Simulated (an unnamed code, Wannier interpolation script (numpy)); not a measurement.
# SiOs: Hall response at cheaper and tighter settings

Aim: repeat the whole chain for SiOs with tighter settings, and see what each step buys.

Method: LDA, plane waves, spinors with spin–orbit coupling; Wannier interpolation on the unnamed code's states.

This is a report of a sequence of runs, with most program output left out.

## Step 1: The structure

Symmetry: Pm-3m, No. 221, cubic system. The conventional cell has a = 2.938 Å, b = 2.938 Å, c = 2.938 Å, α = 90.00°, β = 90.00°, γ = 90.00°. Si has 8 Os at 2.54 Å nearest. Os has 8 Si at 2.54 Å nearest. Farther neighbours are not listed.

The cell is taken from the Materials Project. The cell comes from a database of computed structures and need not be a phase that has been made.

## Step 2: SCF on spinors, the unnamed code

Without spin–orbit coupling the spin Hall conductivity of a non-magnetic crystal vanishes, so the run uses two-component states. It also sets the energy scale for the windows of the Wannier step. A path through the zone is solved too, as a test for the model.

Contents of input.yaml:

```yaml
crystal:
  lattice:
    - [2.937789, 0.0, 0.0]
    - [0.0, 2.937789, 0.0]
    - [0.0, 0.0, 2.937789]
  atoms:
    - { symbol: Si, position: [0.5, 0.5, 0.5] }
    - { symbol: Os, position: [0.0, 0.0, 0.0] }
kpoints:
  mp_grid: { grid: [6, 6, 6] }
  band_path:
    path:
      - [0.0, 0.0, 0.0]
      - [0.0, 0.5, 0.0]
      - [0.5, 0.5, 0.0]
      - [0.0, 0.0, 0.0]
      - [0.5, 0.5, 0.5]
      - [0.0, 0.5, 0.0]
    npoints: 15
scf:
  occupations: { method: fermi_dirac, width: 0.05 }
  n_extra_bands: 16
  max_iter: 120
hamiltonian:
  xc: lda
magnetization:
  noncollinear: true
  spin_orbit: true
output:
  write_bands: true
  eigenvalues: true
checkpoint:
  write: ck
```

Run with:

```bash
dft run input.yaml --threads 4 --pin off --max-ram 9216MiB --backend cpu --events-out ev --progress --plain --runs-dir out
```

It took 2.3 s on 4 threads of Intel Xeon Platinum 8488C (Sapphire Rapids), shared host; peak memory 0.45 GiB.

Numbers from this step:

* Fermi energy: 20.93 eV

The run, held to time reversal, converged; its Fermi energy lies at 20.93 eV on this program's zero.

## Step 3: Overlaps and projections

The dense sums are done on a tight-binding model made from this coarse mesh. The frozen window covers the Fermi energy, where the model has to be best; the outer window reaches high to give the trial orbitals states to project on.

Trial orbitals: Si 3s, Si 3p, Os 6s, Os 6p and Os 5d (26 spinor functions). The windows are counted from the Fermi energy of the run before: outer to 45.8 eV above it, frozen to 2.0 eV.

input.yaml, the sections that differ from step 2:

```yaml
kpoints:
  mp_grid: { grid: [6, 6, 6] }
checkpoint:
  read: ck
output:
  wannier:
    kmesh: [4, 4, 4]
    projections:
      - { species: Si, l: s, shell: 3 }
      - { species: Si, l: p, shell: 3 }
      - { species: Os, l: s, shell: 6 }
      - { species: Os, l: p, shell: 6 }
      - { species: Os, l: d, shell: 5 }
    seedname: w
    disentanglement:
      window: [6.27, 66.69]
      frozen_window: [6.27, 22.93]
      conv_tol: 1.0e-07
      mix: 0.5
    minimise: true
    conv_tol: 1.0e-05
    max_iter: 1500
    write_tb: true
# crystal, scf, hamiltonian, magnetization: as in step 2
```

Wall time 6.1 s (4 threads); peak memory 0.54 GiB.

Read from the output:

| Quantity | Value |
| --- | --- |
| gauge-invariant spread | 19.89 Å² |
| total spread | 25.48 Å² |
| line searches of the spread | 50 |
| subspace iterations | 93 |
| mean miss of frozen states between mesh points | 0.02864 eV |

## Step 4: Sums over the zone

The spin Berry curvature peaks sharply where spin–orbit coupling splits states near the Fermi energy, so the sum is repeated on finer meshes, and a temperature smooths the occupation step.

A script picks the subspace from the projections, lowers the spread by a short descent, and takes spin and orbital operators from the orthonormalised projections. Pairs of states closer than 0.02 eV are damped in the spin and orbital sums (the key broadening serves the optics alone). Meshes are rounded to multiples of the Wannier mesh, and the results are averaged over the point group, which imposes its zeros and equalities. The tops of the windows are set anew from the energies on the Wannier mesh. The key l_leaves_out drops the listed p shells from the orbital operator. 

Contents of berry.in:

```
seed = w
model = projections
fermi_energy = 20.92666
temperature = 100
threads = 4
electrons = 12
meshes = 32 32 32  72 72 72  108 108 108
reduce_mesh = true
outer_window = 6.27 65.55
frozen_window = 6.27 22.93
subspace_iterations = 15
spread_steps = 150
start = atomic
l_leaves_out = 4  # p shells of the metals
broadening = 0.05
bands_file = bands.tsv
path = 0 0 0  0 0.5 0  0.5 0.5 0  0 0 0  0.5 0.5 0.5  0 0.5 0
check_window = 1.5
```

Run with:

```bash
python berry.py berry.in
```

Wall time 26 s (4 threads); peak memory 0.23 GiB; 95 s of CPU time.

The model misses the run's bands near the Fermi energy by more than 50 meV r.m.s. or 400 meV, so its sums are not taken as properties.

Numbers from this step:

```
least singular value of the projections            : 0.1058
miss along the path near the Fermi energy, r.m.s.  : 0.06900 eV
miss along the path near the Fermi energy, largest : 0.2906 eV
```

## Step 5: SCF on spinors, the unnamed code

The chain is run anew with the self-consistent mesh, the Wannier mesh and the top of the frozen window raised together, so their effects aren't told apart.

input.yaml, the sections that differ from step 3:

```yaml
kpoints:
  mp_grid: { grid: [7, 7, 7] }
  band_path:
    path:
      - [0.0, 0.0, 0.0]
      - [0.0, 0.5, 0.0]
      - [0.5, 0.5, 0.0]
      - [0.0, 0.0, 0.0]
      - [0.5, 0.5, 0.5]
      - [0.0, 0.5, 0.0]
    npoints: 15
output:
  write_bands: true
  eigenvalues: true
checkpoint:
  write: ck
# crystal, scf, hamiltonian, magnetization: as in step 3
```

Run with:

```bash
dft run input.yaml --threads 4 --pin off --max-ram 9216MiB --backend cpu --events-out ev --progress --plain --runs-dir out
```

Wall time 1.4 s (4 threads); peak memory 0.46 GiB.

Read from the output:

| Quantity | Value |
| --- | --- |
| Fermi energy | 20.49 eV |

The run, held to time reversal, converged; its Fermi energy lies at 20.49 eV on this program's zero.

Against the run before, the free energy moves by 17 meV an atom.

## Step 6: Overlaps and projections

The Wannier step is made anew for this run.

Trial orbitals: Si 3s, Si 3p, Os 6s, Os 6p and Os 5d (26 spinor functions). The windows are counted from the Fermi energy of the run before: outer to 45.8 eV above it, frozen to 3.0 eV.

input.yaml, the sections that differ from step 5:

```yaml
kpoints:
  mp_grid: { grid: [7, 7, 7] }
checkpoint:
  read: ck
output:
  wannier:
    kmesh: [5, 5, 5]
    projections:
      - { species: Si, l: s, shell: 3 }
      - { species: Si, l: p, shell: 3 }
      - { species: Os, l: s, shell: 6 }
      - { species: Os, l: p, shell: 6 }
      - { species: Os, l: d, shell: 5 }
    seedname: w
    disentanglement: { window: [6.27, 66.25], frozen_window: [6.27, 23.49] }
# crystal, scf, hamiltonian, magnetization: as in step 5
```

It took 5 s on 4 threads; peak memory 0.69 GiB; 11 s of CPU time.

The run wrote the overlaps, projections and energies for the next step.

## Step 7: Sums over the zone

The script again builds its own model from the overlaps and sums it.

Contents of berry.in:

```
seed = w
model = projections
fermi_energy = 20.49116
temperature = 100
threads = 4
electrons = 12
meshes = 35 35 35  70 70 70  105 105 105
reduce_mesh = true
outer_window = 6.27 66.23
frozen_window = 6.27 23.49
subspace_iterations = 15
spread_steps = 150
start = atomic
broadening = 0.1
bands_file = bands.tsv
path = 0 0 0  0 0.5 0  0.5 0.5 0  0 0 0  0.5 0.5 0.5  0 0.5 0
check_window = 1.5
```

Run with:

```bash
python berry.py berry.in
```

The job ended after 36 s (4 threads; peak memory 0.4 GiB; 2.1 min of CPU time).

Counting electrons on the dense mesh moves the Fermi energy by +89 meV from the typed one; the mesh and smearing of the self-consistent run and the miss of the model all enter. All sums of the script use the moved value.

The model follows the run's bands within 1.5 eV of the Fermi energy to 49 meV r.m.s. and 240 meV at worst, inside the 50 and 400 meV that were set as limits.

On the meshes from coarse to fine the spin Hall component z:xy at 100 K reads -293, -302 and -302 (hbar/e) S/cm. The last step changes it by under 1 %, so at the Fermi energy the sum has settled for this model.

## Step 8: SCF on spinors, the unnamed code

input.yaml, the sections that differ from step 6:

```yaml
kpoints:
  mp_grid: { grid: [9, 9, 9] }
  band_path:
    path:
      - [0.0, 0.0, 0.0]
      - [0.0, 0.5, 0.0]
      - [0.5, 0.5, 0.0]
      - [0.0, 0.0, 0.0]
      - [0.5, 0.5, 0.5]
      - [0.0, 0.5, 0.0]
    npoints: 15
output:
  write_bands: true
  eigenvalues: true
checkpoint:
  write: ck
# crystal, scf, hamiltonian, magnetization: as in step 6
```

Run with:

```bash
dft run input.yaml --threads 4 --pin off --max-ram 9216MiB --backend cpu --events-out ev --progress --plain --runs-dir out
```

The job ended after 1.7 s (4 threads; peak memory 0.49 GiB; 5.6 s of CPU time).

Read from the output:

| Property | Result |
| --- | --- |
| Fermi energy | 20.51 eV |

The run, held to time reversal, converged; its Fermi energy lies at 20.51 eV on this program's zero.

Against the run before, the free energy moves by -4.0 meV an atom.

## Step 9: Overlaps and projections

Trial orbitals: Si 3s, Si 3p, Os 6s, Os 6p and Os 5d (26 spinor functions). The windows are counted from the Fermi energy of the run before: outer to 45.8 eV above it, frozen to 4.0 eV.

input.yaml, the sections that differ from step 8:

```yaml
kpoints:
  mp_grid: { grid: [9, 9, 9] }
checkpoint:
  read: ck
output:
  wannier:
    kmesh: [6, 6, 6]
    projections:
      - { species: Si, l: s, shell: 3 }
      - { species: Si, l: p, shell: 3 }
      - { species: Os, l: s, shell: 6 }
      - { species: Os, l: p, shell: 6 }
      - { species: Os, l: d, shell: 5 }
    seedname: w
    disentanglement:
      window: [6.26, 66.27]
      frozen_window: [6.26, 24.51]
      conv_tol: 1.0e-07
      mix: 1.0
    minimise: true
    conv_tol: 1.0e-05
    max_iter: 1500
    write_tb: true
# crystal, scf, hamiltonian, magnetization: as in step 8
```

It took 14 s on 4 threads; peak memory 0.92 GiB; 37 s of CPU time.

This step gave:

* gauge-invariant spread: 21.77 Å²
* total spread: 27.90 Å²
* line searches of the spread: 105
* subspace iterations: 87
* mean miss of frozen states between mesh points: 0.01255 eV

## Step 10: Sums over the zone

Contents of berry.in:

```
seed = w
model = projections
fermi_energy = 20.51137
temperature = 100
threads = 4
electrons = 12
meshes = 36 36 36  72 72 72  108 108 108
reduce_mesh = true
outer_window = 6.26 65.55
frozen_window = 6.26 24.51
subspace_iterations = 15
spread_steps = 150
start = atomic
l_leaves_out = 4  # p shells of the metals
broadening = 0.1
bands_file = bands.tsv
path = 0 0 0  0 0.5 0  0.5 0.5 0  0 0 0  0.5 0.5 0.5  0 0.5 0
check_window = 1.5
```

Run with:

```bash
python berry.py berry.in
```

The job ended after 47 s (4 threads; peak memory 0.64 GiB; 2.6 min of CPU time).

Counting electrons on the dense mesh moves the Fermi energy by +51 meV from the typed one; the mesh and smearing of the self-consistent run and the miss of the model all enter. All sums of the script use the moved value.

The model follows the run's bands within 1.5 eV of the Fermi energy to 6.4 meV r.m.s. and 43 meV at worst, inside the 50 and 400 meV that were set as limits.

On the meshes from coarse to fine the spin Hall component z:xy at 100 K reads -308, -302 and -304 (hbar/e) S/cm. The last step changes it by under 1 %, so at the Fermi energy the sum has settled for this model.

## Step 11: Side by side

```csv
run,spin Hall conductivity ((hbar/e) S/cm),"miss along the path near the Fermi energy, r.m.s. (eV)",core-minutes
"420 eV, SCF 7×7×7, Wannier 5×5×5",-302,0.0489,2.9
"420 eV, SCF 9×9×9, Wannier 6×6×6",-304,0.00639,4.2
```

The runs together, line z:xy. The spin Hall conductivity, z:xy by shift of the Fermi energy, zero at the neutral filling; values in (hbar/e) S/cm:

```csv
shift of the Fermi energy (eV),"420 eV, SCF 7×7×7, Wannier 5×5×5","420 eV, SCF 9×9×9, Wannier 6×6×6"
-1.50,250,250
-1.40,265,291
-1.30,181,253
-1.20,94.7,140
-1.10,50.3,73.8
-1.00,67.2,58.7
-0.90,77.1,75.2
-0.80,65.7,79.7
-0.65,-10.2,0.8
-0.55,-32.8,-16.8
-0.45,-97.8,-86.4
-0.35,-179,-163
-0.25,-332,-313
-0.15,-351,-347
-0.05,-328,-329
0.00,-302,-304
0.05,-230,-236
0.15,-88.8,-96.5
0.25,-64.5,-73
0.35,-62.7,-72.9
0.45,-66.6,-77.4
0.55,-73.3,-84.4
0.65,-79.1,-92
0.80,-87.4,-101
0.90,-90.7,-104
1.00,-90.8,-105
1.10,-83.8,-104
1.20,-68.8,-99.2
1.30,-41.2,-88.9
1.40,6.8,-66.7
1.50,77.1,84.5
```

## Step 12: Outcome

```yaml
spin_hall_conductivity_z_xy_420_ev_scf_7x7x7_wannier_5x5x5: -302 (hbar/e) S/cm
spin_hall_conductivity_z_xy_420_ev_scf_9x9x9_wannier_6x6x6: -304 (hbar/e) S/cm
```

**Reading.** Runs whose values don't stand are left out. From the first to the last of the runs compared the spin Hall conductivity goes from -302 to -304 (hbar/e) S/cm, at 1.5 times the cost; the last two runs agree within 1 %. The key l_leaves_out is set in some of the runs alone, so the orbital Hall values in their logs rest on different operators. Some of the Wannier steps also ran the program's own minimisation, which adds to their cost and isn't used in the sums. Only the intrinsic part is computed; wherever there are carriers, scattering adds side-jump and skew parts of either sign. The cell comes from a database of computed structures and need not be a phase that has been made.

[Logs and program files are shortened in this print: banners, set-up blocks, solver, clock and traceback lines can be left out without a mark of their own.]

[Logs are printed without paths, hosts, clocks, repeated set-up lines and the standing remarks that a program may print on its own settings, such as how far it seeks lower states.]

[Hosts, paths, dates, database ids (printed as entryN), source tags and the programs' standing remarks are cut or masked in the printed files.]

[Where a cell is said to come from a database of computed structures, the database is the Materials Project.]

[Lattice constants of own cells that a recipe calls measured were typed without a cited source.]
